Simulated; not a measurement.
# Preparing Cs2S (Pnma) as a host crystal, part 2 of 2

Aim: the runs on the perfect crystal Cs2S (Pnma) that a defect calculation needs first.

Plane-wave PAW DFT, LDA; single point of the host's primitive cell on a dense mesh (the session's first sound run).

So far: The starting structure; Primitive cell on a dense mesh; Self-consistent run; Defect free supercell relaxed from its symmetric sites.

**5. Defect free supercell relaxed from displaced atoms**

This step: plane-wave PAW DFT, LDA; relaxation of the defect-free supercell from random displacements, a test of the host's stability.

pristine.rattled/input.yaml

```yaml
crystal:
  lattice:
    - [8.2428210144, 5.1862888707, 0.0]
    - [-8.2428210144, 5.1862888707, 0.0]
    - [0.0, 0.0, 10.1080324961]
  atoms:
    - { symbol: Cs, position: [0.1102738724, 0.6397261276, 0.3248253579] }
    - { symbol: Cs, position: [0.6102738724, 0.1397261276, 0.3248253579] }
    - { symbol: Cs, position: [0.3897261276, 0.8602738724, 0.6751746421] }
    - { symbol: Cs, position: [0.8897261276, 0.3602738724, 0.6751746421] }
    - { symbol: Cs, position: [0.3602738724, 0.3897261276, 0.1751746421] }
    - { symbol: Cs, position: [0.8602738724, 0.8897261276, 0.1751746421] }
    - { symbol: Cs, position: [0.1397261276, 0.1102738724, 0.8248253579] }
    - { symbol: Cs, position: [0.6397261276, 0.6102738724, 0.8248253579] }
    - { symbol: Cs, position: [0.051807722, 0.698192278, 0.9276789096] }
    - { symbol: Cs, position: [0.551807722, 0.198192278, 0.9276789096] }
    - { symbol: Cs, position: [0.448192278, 0.801807722, 0.0723210904] }
    - { symbol: Cs, position: [0.948192278, 0.301807722, 0.0723210904] }
    - { symbol: Cs, position: [0.301807722, 0.448192278, 0.5723210904] }
    - { symbol: Cs, position: [0.801807722, 0.948192278, 0.5723210904] }
    - { symbol: Cs, position: [0.198192278, 0.051807722, 0.4276789096] }
    - { symbol: Cs, position: [0.698192278, 0.551807722, 0.4276789096] }
    - { symbol: S, position: [0.0039446457, 0.7460553543, 0.6123920437] }
    - { symbol: S, position: [0.5039446457, 0.2460553543, 0.6123920437] }
    - { symbol: S, position: [0.4960553543, 0.7539446457, 0.3876079563] }
    - { symbol: S, position: [0.9960553543, 0.2539446457, 0.3876079563] }
    - { symbol: S, position: [0.2539446457, 0.4960553543, 0.8876079563] }
    - { symbol: S, position: [0.7539446457, 0.9960553543, 0.8876079563] }
    - { symbol: S, position: [0.2460553543, 0.0039446457, 0.1123920437] }
    - { symbol: S, position: [0.7460553543, 0.5039446457, 0.1123920437] }
basis:
  ecutwfc: 420
  xc_grid: 2
hamiltonian:
  xc: lda
kpoints:
  mp_grid: { grid: [1, 1, 1] }
scf:
  occupations: { method: fermi_dirac, width: 0.01 }
  max_iter: 80
output:
  forces: true
relax:
  f_tol: 0.01
  max_steps: 120
  random_displacement: { amplitude: 0.08, seed: 57 }
checkpoint:
  write: "../pristine.rattled.run"
  compress: false
  write_wavefunctions: false
  write_every: 100000
```

Launch:

```bash
$ dft run input.yaml --threads 4 --pin off --max-ram 7536MiB --backend cpu --events-out ev --progress --plain --runs-dir out
```

Numbers of over 12 decimals in the logs are rounded to 6 here.

The program printed:

```text
[...]
Crystal: 24 atoms, lattice volume = 864.230 Å³
Basis set: ecut = 420 eV, 16951 PW (Γ), exchange–correlation on 144×144×144 points (8 copies of the dense FFT grid, shifted against one another)
Bands: 120, of which v1, the nominal top of the filled ones, is band 96 counted from 1 (95 counted from 0)
Symmetry: 1 space group operations
k-points: 1
[...]
SCF iter   1: F=—  HF=-95060.344348 eV  |F-HF|=—  |Δ(HF+E_count)|=         —  Δρ=4.00e-3  dr2=1.74e-1  ethr=1.77e-3  ⟨swp⟩=14.0  Hψ=752  notcnv=0
[...]
SCF iter   6: F=-95060.295519 eV  HF=-95060.295519 eV  |F-HF|=5.33e-7  |Δ(HF+E_count)|=   8.40e-8  Δρ=8.94e-6  dr2=1.20e-6  ethr=1.30e-9  ⟨swp⟩=5.0  Hψ=397  notcnv=0
SCF 1 converged in 6 iterations: F = -95060.295519 eV  dr2 = 1.20e-6
[...]
relax step   1: F+E_penalty+E_count = -95060.29551884 eV  Δ(F+E_penalty+E_count) = +0.000e0 eV  max|allowed force component| = 3.049e-1 eV/Å  Δτ_max = 0.0000 Å  (6 SCF iters, dr2 threshold 2.50e-6 eV, accepted)
[...]
relax step   2: F+E_penalty+E_count = -95060.47317922 eV  Δ(F+E_penalty+E_count) = -1.777e-1 eV  max|allowed force component| = 8.926e-2 eV/Å  Δτ_max = 0.1176 Å  (6 SCF iters, dr2 threshold 5.81e-6 eV, accepted)
relax step   3: F+E_penalty+E_count = -95060.50613544 eV  Δ(F+E_penalty+E_count) = -3.296e-2 eV  max|allowed force component| = 1.797e-2 eV/Å  Δτ_max = 0.0786 Å  (6 SCF iters, dr2 threshold 4.98e-7 eV, accepted)
SCF iter   1: F=—  HF=-95060.508848 eV  |F-HF|=—  |Δ(HF+E_count)|=         —  Δρ=4.39e-4  dr2=2.50e-3  ethr=1.23e-5  ⟨swp⟩=5.0  Hψ=325  notcnv=0  defer=19
[...]
SCF iter   6: F=-95060.508220 eV  HF=-95060.508220 eV  |F-HF|=1.31e-10  |Δ(HF+E_count)|=   1.55e-8  Δρ=6.46e-7  dr2=5.44e-9  ethr=5.21e-11  ⟨swp⟩=4.0  Hψ=393  notcnv=0
SCF 4 converged in 6 iterations: F = -95060.508220 eV  dr2 = 5.44e-9
relax step   4: F+E_penalty+E_count = -95060.50821973 eV  Δ(F+E_penalty+E_count) = -2.084e-3 eV  max|allowed force component| = 2.905e-3 eV/Å  Δτ_max = 0.0190 Å  (6 SCF iters, accepted)
SCF converged after 6 iterations
Free energy (F): -95060.508220 eV
[...]
Internal energy: -95060.508220 eV  (E = F + TS)
E sigma→0 (E₀):  -95060.508220 eV
Fermi energy:    6.867903 eV
[...]
--- Forces (eV/Å), atoms counted from 1 ---
  atom   1  Cs     0.00075290     0.00014967    -0.00110683
  atom   2  Cs     0.00129854     0.00013347    -0.00050112
  atom   3  Cs    -0.00109082    -0.00031923     0.00122438
  atom   4  Cs    -0.00158014    -0.00022166     0.00086380
  atom   5  Cs     0.00144288     0.00032748     0.00073190
  atom   6  Cs     0.00167800    -0.00056581     0.00061291
  atom   7  Cs    -0.00131473     0.00034475    -0.00095881
  atom   8  Cs    -0.00125850     0.00093273    -0.00121241
  atom   9  Cs     0.00074808    -0.00011315    -0.00095350
  atom  10  Cs     0.00034257    -0.00017236    -0.00140005
  atom  11  Cs    -0.00052170     0.00024357     0.00073233
  atom  12  Cs     0.00005397     0.00029757     0.00096429
  atom  13  Cs     0.00093166    -0.00047450     0.00149983
  atom  14  Cs    -0.00023256     0.00021745     0.00056826
  atom  15  Cs    -0.00078779     0.00042769    -0.00091810
  atom  16  Cs     0.00003995    -0.00047373     0.00005187
  atom  17  S      0.00172000    -0.00009908    -0.00169071
  atom  18  S      0.00290531    -0.00041012    -0.00213702
  atom  19  S     -0.00170170     0.00012936     0.00074871
  atom  20  S     -0.00281359     0.00017088     0.00188538
  atom  21  S      0.00192259    -0.00052852     0.00175216
  atom  22  S      0.00204256    -0.00000825     0.00182322
  atom  23  S     -0.00254708     0.00022898    -0.00119346
  atom  24  S     -0.00203098    -0.00021739    -0.00138870
  max |Σ_I F_I| component: 1.69e-6 eV/Å
--- Relaxed structure (4 steps of the walk, 4 accepted, 0 SCFs on fresh bases) ---
  F+E_penalty+E_count = -95060.50821973 eV   max|allowed force component| = 2.905e-3 eV/Å
  atoms:
    - { symbol: Cs, position: [0.118278, 0.632553, 0.324228] }
    - { symbol: Cs, position: [0.618520, 0.133308, 0.324837] }
    - { symbol: Cs, position: [0.384306, 0.867895, 0.680716] }
    - { symbol: Cs, position: [0.883787, 0.366868, 0.679824] }
    - { symbol: Cs, position: [0.367693, 0.382308, 0.180465] }
    - { symbol: Cs, position: [0.869081, 0.883650, 0.180109] }
    - { symbol: Cs, position: [0.134468, 0.117663, 0.824459] }
    - { symbol: Cs, position: [0.633418, 0.616900, 0.824619] }
    - { symbol: Cs, position: [0.052559, 0.698390, 0.924235] }
    - { symbol: Cs, position: [0.553156, 0.198626, 0.924574] }
    - { symbol: Cs, position: [0.449995, 0.801632, 0.080600] }
    - { symbol: Cs, position: [0.949036, 0.301949, 0.080205] }
    - { symbol: Cs, position: [0.302334, 0.448987, 0.580366] }
    - { symbol: Cs, position: [0.803384, 0.947977, 0.580454] }
    - { symbol: Cs, position: [0.200053, 0.051215, 0.424484] }
    - { symbol: Cs, position: [0.699102, 0.552426, 0.424265] }
    - { symbol: S, position: [0.004284, 0.746654, 0.606892] }
    - { symbol: S, position: [0.503820, 0.248091, 0.607593] }
    - { symbol: S, position: [0.498122, 0.753691, 0.398116] }
    - { symbol: S, position: [0.998651, 0.252206, 0.397012] }
    - { symbol: S, position: [0.253799, 0.497250, 0.897859] }
    - { symbol: S, position: [0.754189, 0.997387, 0.897261] }
    - { symbol: S, position: [0.248700, 0.002732, 0.107026] }
    - { symbol: S, position: [0.748081, 0.503209, 0.107431] }
```

Wall time 5 s (4 threads of Intel Xeon Platinum 8488C (Sapphire Rapids), shared host); peak memory 0.75 GiB; 17 s of CPU time.

The steps of the relaxation:

```
step  energy less that of the first step (eV)  largest force component (eV/Å)
   1                                   0.0000                          0.3049
   2                                  -0.1777                          0.0893
   3                                  -0.2106                          0.0180
   4                                  -0.2127                          0.0029
```

The atoms that moved most (Å, from the sites as typed, ahead of the random displacement, the mean shift of all atoms taken out):

```
atom      dx      dy      dz  length
 Cs3  -0.116   0.004   0.032   0.121
 Cs1   0.116  -0.003  -0.030   0.120
 Cs8  -0.115  -0.005  -0.026   0.118
 Cs5   0.114  -0.007   0.029   0.118
 Cs6   0.114   0.007   0.026   0.117
 Cs7  -0.113   0.004  -0.028   0.116
 Cs2   0.112   0.002  -0.024   0.115
 Cs4  -0.112  -0.004   0.023   0.114
```

Final coordinates:

```
Cs S
1.0
     8.24282    5.18629    0.00000
    -8.24282    5.18629    0.00000
     0.00000    0.00000   10.10803
Cs S
16 8
Direct
  0.11828 0.63255 0.32423
  0.61852 0.13331 0.32484
  0.38431 0.86790 0.68072
  0.88379 0.36687 0.67982
  0.36769 0.38231 0.18047
  0.86908 0.88365 0.18011
  0.13447 0.11766 0.82446
  0.63342 0.61690 0.82462
  0.05256 0.69839 0.92423
  0.55316 0.19863 0.92457
  0.45000 0.80163 0.08060
  0.94904 0.30195 0.08020
  0.30233 0.44899 0.58037
  0.80338 0.94798 0.58045
  0.20005 0.05121 0.42448
  0.69910 0.55243 0.42426
  0.00428 0.74665 0.60689
  0.50382 0.24809 0.60759
  0.49812 0.75369 0.39812
  0.99865 0.25221 0.39701
  0.25380 0.49725 0.89786
  0.75419 0.99739 0.89726
  0.24870 0.00273 0.10703
  0.74808 0.50321 0.10743
```

The relaxation ends 8.9 meV an atom lower than the displaced start, with a largest force component of 0.0029 eV/Å.

**6. Summary of results**

```json
{"supercell relaxed in its symmetry less the displaced and relaxed one": "0.000 eV", "energy an atom at the zone centre alone less that on the dense mesh": "0.035 eV"}
```

Step 4: From the first step to the last the energy fell by 0.063 eV, and the largest move was 0.12 Å (Cs8 and 7 other atoms alike). Step 5: The energy fell by 0.213 eV from the randomly displaced start; against the sites as typed, Cs3 ends farthest off, by 0.12 Å, once the mean shift is taken out. The displaced cell ends within 0.01 eV of the symmetric one relaxed in its symmetry, so no lower structure shows in this supercell. All at zero temperature.

[Logs are printed without paths, hosts, clocks, repeated set-up lines and the standing remarks that a program may print on its own settings, such as how far it seeks lower states.]

[Hosts, paths, dates, database ids (printed as entryN), source tags and the programs' standing remarks are cut or masked in the printed files.]

[Runs of the host that timed out are not shown.]

[For some hosts the program warned that the k-mesh of the response run may be too coarse for force constants and the static dielectric constant; such warnings are not always shown.]

[The program warned that the k-mesh of a response run behind this text may be too coarse: force constants, and the static dielectric constant and all else formed from them, are not shown converged.]
